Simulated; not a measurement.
# Be_B in BP (F-43m), charge 0

Aim: the structure, spin and electronic states of Be_B in BP (F-43m) with charge 0. The model is a cell of 64 host atoms with 1 B taken out and 1 Be put in.

Program: an electronic-structure code. Level of theory: plane-wave PAW DFT, r2SCAN; relaxation and single points of a defect supercell. Results are calculated unless marked as measured.

Report form: the programs' logs are mostly left out.

## Step 1: The structure

The cell holds 64 atoms: 31 B, 32 P and 1 Be. Its edges and angles: a = 9.073 Å, b = 9.073 Å, c = 9.073 Å, α = 90.0°, β = 90.0°, γ = 90.0°. It derives from BP (space group F-43m). Nearest the centre at fractional (0.500, 0.500, 0.500): Be57 at 0.00 Å, P8 at 1.96 Å, P46 at 1.96 Å, P31 at 1.96 Å, P53 at 1.96 Å, B27 at 3.21 Å, B19 at 3.21 Å, B12 at 3.21 Å.

The host's dielectric constants go in as inputs: 9.31 for the electrons alone, 9.42 with the ions, computed on the host (DFPT, PBEsol, on the r2SCAN cell), and a cell off the functional's own equilibrium shifts the ionic part.

The cell's shortest repeat is 9.1 Å.

The run is spin-polarised, with the moment locked to 1 μB.

## Step 2: Geometry, r2SCAN

Each atom starts 0.05 Å or so off its site in a random direction: a symmetric start keeps its symmetry, and would miss off-centre moves and Jahn–Teller distortions. Forces are taken at the zone centre alone. The electron count is odd, so at least one spin is unpaired; this run locks the moment at 1 μB.

q0_M1.relax_smeared/input.yaml reads:

```yaml
crystal:
  lattice:
    - [9.07308355, 0.0, 0.0]
    - [0.0, 0.0, -9.07308355]
    - [0.0, 9.07308355, 0.0]
  atoms:
    - { symbol: B, position: [0.0, 0.0, 0.0] }
    - { symbol: B, position: [0.0, 0.25, 0.25] }
    - { symbol: B, position: [0.25, 0.0, 0.25] }
    - { symbol: B, position: [0.25, 0.25, 0.0] }
    - { symbol: P, position: [0.125, 0.125, 0.375] }
    - { symbol: P, position: [0.125, 0.375, 0.125] }
    - { symbol: P, position: [0.375, 0.125, 0.125] }
    - { symbol: P, position: [0.375, 0.375, 0.375] }
    - { symbol: B, position: [0.0, 0.0, 0.5] }
    - { symbol: B, position: [0.0, 0.25, 0.75] }
    - { symbol: B, position: [0.25, 0.0, 0.75] }
    - { symbol: B, position: [0.25, 0.25, 0.5] }
    - { symbol: P, position: [0.125, 0.125, 0.875] }
    - { symbol: P, position: [0.125, 0.375, 0.625] }
    - { symbol: P, position: [0.375, 0.125, 0.625] }
    - { symbol: P, position: [0.375, 0.375, 0.875] }
    - { symbol: B, position: [0.0, 0.5, 0.0] }
    - { symbol: B, position: [0.0, 0.75, 0.25] }
    - { symbol: B, position: [0.25, 0.5, 0.25] }
    - { symbol: B, position: [0.25, 0.75, 0.0] }
    - { symbol: P, position: [0.125, 0.625, 0.375] }
    - { symbol: P, position: [0.125, 0.875, 0.125] }
    - { symbol: P, position: [0.375, 0.625, 0.125] }
    - { symbol: P, position: [0.375, 0.875, 0.375] }
    - { symbol: B, position: [0.0, 0.5, 0.5] }
    - { symbol: B, position: [0.0, 0.75, 0.75] }
    - { symbol: B, position: [0.25, 0.5, 0.75] }
    - { symbol: B, position: [0.25, 0.75, 0.5] }
    - { symbol: P, position: [0.125, 0.625, 0.875] }
    - { symbol: P, position: [0.125, 0.875, 0.625] }
    - { symbol: P, position: [0.375, 0.625, 0.625] }
    - { symbol: P, position: [0.375, 0.875, 0.875] }
    - { symbol: B, position: [0.5, 0.0, 0.0] }
    - { symbol: B, position: [0.5, 0.25, 0.25] }
    - { symbol: B, position: [0.75, 0.0, 0.25] }
    - { symbol: B, position: [0.75, 0.25, 0.0] }
    - { symbol: P, position: [0.625, 0.125, 0.375] }
    - { symbol: P, position: [0.625, 0.375, 0.125] }
    - { symbol: P, position: [0.875, 0.125, 0.125] }
    - { symbol: P, position: [0.875, 0.375, 0.375] }
    - { symbol: B, position: [0.5, 0.0, 0.5] }
    - { symbol: B, position: [0.5, 0.25, 0.75] }
    - { symbol: B, position: [0.75, 0.0, 0.75] }
    - { symbol: B, position: [0.75, 0.25, 0.5] }
    - { symbol: P, position: [0.625, 0.125, 0.875] }
    - { symbol: P, position: [0.625, 0.375, 0.625] }
    - { symbol: P, position: [0.875, 0.125, 0.625] }
    - { symbol: P, position: [0.875, 0.375, 0.875] }
    - { symbol: B, position: [0.5, 0.5, 0.0] }
    - { symbol: B, position: [0.5, 0.75, 0.25] }
    - { symbol: B, position: [0.75, 0.5, 0.25] }
    - { symbol: B, position: [0.75, 0.75, 0.0] }
    - { symbol: P, position: [0.625, 0.625, 0.375] }
    - { symbol: P, position: [0.625, 0.875, 0.125] }
    - { symbol: P, position: [0.875, 0.625, 0.125] }
    - { symbol: P, position: [0.875, 0.875, 0.375] }
    - { symbol: Be, position: [0.5, 0.5, 0.5] }
    - { symbol: B, position: [0.5, 0.75, 0.75] }
    - { symbol: B, position: [0.75, 0.5, 0.75] }
    - { symbol: B, position: [0.75, 0.75, 0.5] }
    - { symbol: P, position: [0.625, 0.625, 0.875] }
    - { symbol: P, position: [0.625, 0.875, 0.625] }
    - { symbol: P, position: [0.875, 0.625, 0.625] }
    - { symbol: P, position: [0.875, 0.875, 0.875] }
  host:
    repeats: [2, 2, 2]
    atoms:
      - { symbol: B, position: [0.0, 0.0, 0.0] }
      - { symbol: B, position: [0.0, 0.5, 0.5] }
      # ... 6 more atoms of the perfect host
basis:
  ecutwfc: 500
  xc_grid: 2
hamiltonian:
  xc: r2scan
kpoints:
  mp_grid: { grid: [1, 1, 1] }
magnetization:
  spin_polarized: true
  initial_magnetization: 1
  spin_locking: { lock_magnetization: hard }
scf:
  occupations: { method: fermi_dirac, width: 0.01 }
  max_iter: 100
output:
  forces: true
  charged_corrections:
    epsilon: 9.31
    static_epsilon: 9.42
    defect_position: [0.5, 0.5, 0.5]
relax:
  f_tol: 0.01
  max_steps: 80
  random_displacement: { amplitude: 0.05, seed: 5042 }
checkpoint:
  write: "../q0_M1.relax_smeared.run"
  compress: false
  write_wavefunctions: true
  write_every: 100000
```

The run is started by

```sh
dft run input.yaml --threads 4 --pin off --max-ram 9420MiB --backend cpu --events-out ev --progress --plain --runs-dir out
```

It took 57 s on 4 threads of Intel Xeon 6975P-C (Granite Rapids), shared host; peak memory 1.7 GiB.

Relaxation path:

```
step  energy less that of the first step (eV)  largest force component (eV/Å)
   1                                   0.0000                          1.9797
   2                                  -1.5940                          0.8540
   3                                  -1.8415                          1.5514
   4                                  -2.0410                          0.2551
   5                                  -2.0755                          0.0501
   6                                  -2.0765                          0.0150
   7                                  -2.0766                          0.0051
```

The atoms that moved most (Å, from the sites as typed, ahead of the random displacement, the mean shift of all atoms taken out):

```
atom      dx      dy      dz  length
 P46   0.053   0.053   0.053   0.092
 P31  -0.039   0.056  -0.039   0.079
 P53   0.056  -0.039  -0.039   0.078
  P8  -0.039  -0.039   0.056   0.078
 B58  -0.015   0.014  -0.021   0.030
 B34  -0.015  -0.021   0.014   0.030
 B51   0.014  -0.021  -0.015   0.030
 B60   0.014  -0.015  -0.021   0.030
```

The largest force component ends at 0.0051 eV/Å, within the tolerance of 0.01 eV/Å. The energy fell by 2.08 eV, counted from the randomly displaced start.

Neighbours of Be57 at the end:

```
atom  distance (Å)
 P53         2.035
  P8         2.035
 P31         2.035
 P46         2.078
 B28         3.216
 B19         3.216
 B50         3.216
 B60         3.233
 B12         3.233
 B58         3.233
 B27         3.233
 B51         3.233
 B34         3.233
 B59         3.236
 B44         3.236
 B42         3.236
```

## Step 3: Levels and charges at this geometry

The relaxed structure is kept and the sampling changed to a 2×2×2 shifted mesh. This run also reports how far each state near the gap is spread, and the spin density at the nuclei.

The sampling is now a 2×2×2 shifted mesh.

q0_M1.point/input.yaml reads:

```yaml
crystal:
  checkpoint: "../q0_M1.relax_smeared.run"
  host: checkpoint
basis:
  ecutwfc: 500
  xc_grid: 2
hamiltonian:
  xc: r2scan
kpoints:
  mp_grid: { grid: [2, 2, 2], shift: [0.5, 0.5, 0.5] }
magnetization:
  spin_polarized: true
  initial_magnetization: 1
  spin_locking: { lock_magnetization: hard }
scf:
  occupations: { method: fermi_dirac, width: 0.01 }
  max_iter: 100
output:
  forces: true
  eigenvalues: true
  charged_corrections:
    epsilon: 9.31
    static_epsilon: 9.42
    defect_position: [0.5, 0.5, 0.5]
  eigenstates: { localisation: true }
  populations: true
  efg: {}
  band_densities: [{ bands: [v1, v1] }, { bands: [c1, c1] }]
  write_density: true
  write_potential: true
  volumetric_format: npy
checkpoint:
  read: "../q0_M1.relax_smeared.run"
  write: "../q0_M1.point.run"
  compress: false
  write_wavefunctions: false
  write_every: 100000
```

Run time: 69 s. Hardware: 4 threads; peak memory 4.2 GiB; 4.4 min of CPU time.

Under r2SCAN at a 2×2×2 shifted mesh the largest force component on this structure is 0.15 eV/Å, so it isn't at rest in these settings.

From eigenstates.tsv, first k-point; energies on the run's zero. The participation number counts the atoms that a state is spread over, of 64; bands count from 0.

```
spin  band  energy (eV)  occupation  participation  largest share on  share
down   121        7.733        1.00           46.9                B1   0.06
down   122        7.974        1.00           18.1                P8   0.17
down   123        7.994        1.00           55.2               B17   0.03
down   124        8.213        1.00           45.0               P53   0.05
down   125        8.303        1.00           40.6               P46   0.08
down   126        8.860        0.86           44.5               P53   0.06
down   127        9.043        0.00           43.1               P46   0.08
down   128       11.121        0.00           61.0                B3   0.02
down   129       11.146        0.00           60.9               P29   0.02
down   130       11.204        0.00           60.2                B1   0.03
down   131       11.633        0.00           62.6               P61   0.02
  up   122        7.922        1.00           18.7                P8   0.17
  up   123        7.961        1.00           55.2               B17   0.02
  up   124        8.175        1.00           44.3               P53   0.05
  up   125        8.221        1.00           41.8               P46   0.08
  up   126        8.826        1.00           46.7               P53   0.05
  up   127        8.945        1.00           49.2               P46   0.06
  up   128       11.104        0.00           61.0                B3   0.02
  up   129       11.133        0.00           60.9               P29   0.02
  up   130       11.189        0.00           60.3               P64   0.03
  up   131       11.612        0.00           62.6               P61   0.02
  up   132       11.643        0.00           63.0               P62   0.02
```

Valence electrons by atom (Löwdin), nearest atoms first, with the excess over far atoms of the same element, which can also hold differences between inequivalent host sites (the log counts sites from 0):

```
atom  distance from the centre (Å)  electrons  excess
Be57                          0.02      0.608       -
 P31                          2.04      4.765   0.528
  P8                          2.04      4.766   0.529
 P53                          2.05      4.766   0.529
 P46                          2.05      4.709   0.473
 B42                          3.22      3.681  -0.006
 B59                          3.22      3.681  -0.006
 B44                          3.22      3.681  -0.006
```

The atoms' spheres hold 0.56 of the 1 μB, none over 0.04 μB.

Isotropic hyperfine couplings from the contact spin densities (Fermi contact term with core polarisation, no dipolar part), the largest:

```
atom  isotope  distance from the centre (Å)  contact spin density (e/Å³)  A (MHz)
 P46      31P                          2.05                        0.167     44.8
 P31      31P                          2.04                       0.0394     10.6
  P8      31P                          2.04                       0.0379     10.2
 P53      31P                          2.05                       0.0374     10.0
 P47      31P                          4.96                       0.0291      7.8
 P48      31P                          4.96                       0.0291      7.8
 P45      31P                          4.96                       0.0290      7.8
 P23      31P                          3.75                      -0.0110     -2.9
 P21      31P                          3.75                      -0.0110     -2.9
 P24      31P                          3.75                      -0.0110     -2.9
```

Spin density in the ac plane at fractional y = 0.500, through the centre, with atoms of B and Be within 0.45 Å of it.

Ten even steps from '0' (-0.03 × 1e-2 e/Å³) to '9' (1.60 × 1e-2 e/Å³), each cell a mean:
```
2210000000111000000000145
3100000000000000000000024
1000000000000000000121001
0000111111000000001353100
0001122221000000111674100
0000121210000000132352100
0000121210000000145210000
0000011100000110013210000
0000000001101343100100000
1110000001212697300000000
2210000012323897300000000
1100000012442453100000000
1000000002564221000000011
1000000002465321000000001
0000000000233321000000000
0000002210011111000111000
0000014630000000012221000
0001232531000000121121000
0001463110000000012221000
0001353100000000011211000
0000121000000000000110000
2320000000000010000000001
5631000000000111000000012
2531000000110110000000132
```
Columns run along a (9.1 Å), rows up along c (9.1 Å). Atoms in or near the plane, at fractional coordinates: B at (0.00, 0.00), B at (0.25, 0.25), B at (0.00, 0.50), B at (0.25, 0.75), B at (0.50, 0.00), B at (0.75, 0.25), Be at (0.50, 0.50), B at (0.75, 0.75).

Valence density in the ac plane at fractional y = 0.500, through the centre, with atoms of B and Be within 0.45 Å of it. It is the smooth field of the valence electrons, not physical close to the nuclei.

Ten even steps from '_' (0.05 e/Å³) to '@' (0.67 e/Å³), each cell a mean:
```
%%@@**--..______..--**@@%%@@%%++::________::==%%@@
%%%%**--::..__..::--++##%%%%##==::........::==##%%
========----------==============------------======
..::--==++******++==--::....::--==********++--::..
____::==##@@@@@@##==::______..::++%%@@@@%%++--..__
____..==%%@@++@@##--..________::++@@****@@**::____
____..==##@@##@@##--..________::++@@%%%%@@++::..__
__..::==**%%%%##**==::..__....--==##%%%%##++--....
::----============----::::::::--==============----
****++==::::....::--==------------::....::--==++**
@@@@**--..______..::====--------::..____..::==##@@
++@@**--..______..::--::__..--::..________::==%%%%
%%@@**--..______..::----..::----..________::==%%@@
%%##**--::..__..::--====----==--::..____..::==##%%
========----::::--------::----------::::----======
..::--==++****++==--::::....::--==++****++==--::..
____::==##@@@@@@**--..______..::++%%@@@@%%++--..__
____..==##@@++@@##--..________::++@@##**@@**::____
____..==##@@##@@##==..______..::++@@%%%%@@**--..__
__..::==**%%%%%%**==::..__....--++##%%%%##++--::..
::----==============----::------==============----
****++==::::..::::--++******++==--::....::--==++**
@@@@**--..______..--**@@@@@@%%==::..____..::==%%@@
++@@##--..______..--**@@++##%%==::________::==%%%%
```
Columns run along a (9.1 Å), rows up along c (9.1 Å). Atoms in or near the plane, at fractional coordinates: B at (0.00, 0.00), B at (0.25, 0.25), B at (0.00, 0.50), B at (0.25, 0.75), B at (0.50, 0.00), B at (0.75, 0.25), Be at (0.50, 0.50), B at (0.75, 0.75).

(Part 1 of 2 ends here.)

[Logs are printed without paths, hosts, clocks, repeated set-up lines and the standing remarks that a program may print on its own settings, such as how far it seeks lower states.]

[Hosts, paths, dates, database ids (printed as entryN), source tags and the programs' standing remarks are cut or masked in the printed files.]

[A defect's name tells the site on which it was built; relaxed atoms can leave that site.]

[For some hosts the program warned that the k-mesh of the response run may be too coarse for force constants and the static dielectric constant; such warnings are not shown here.]
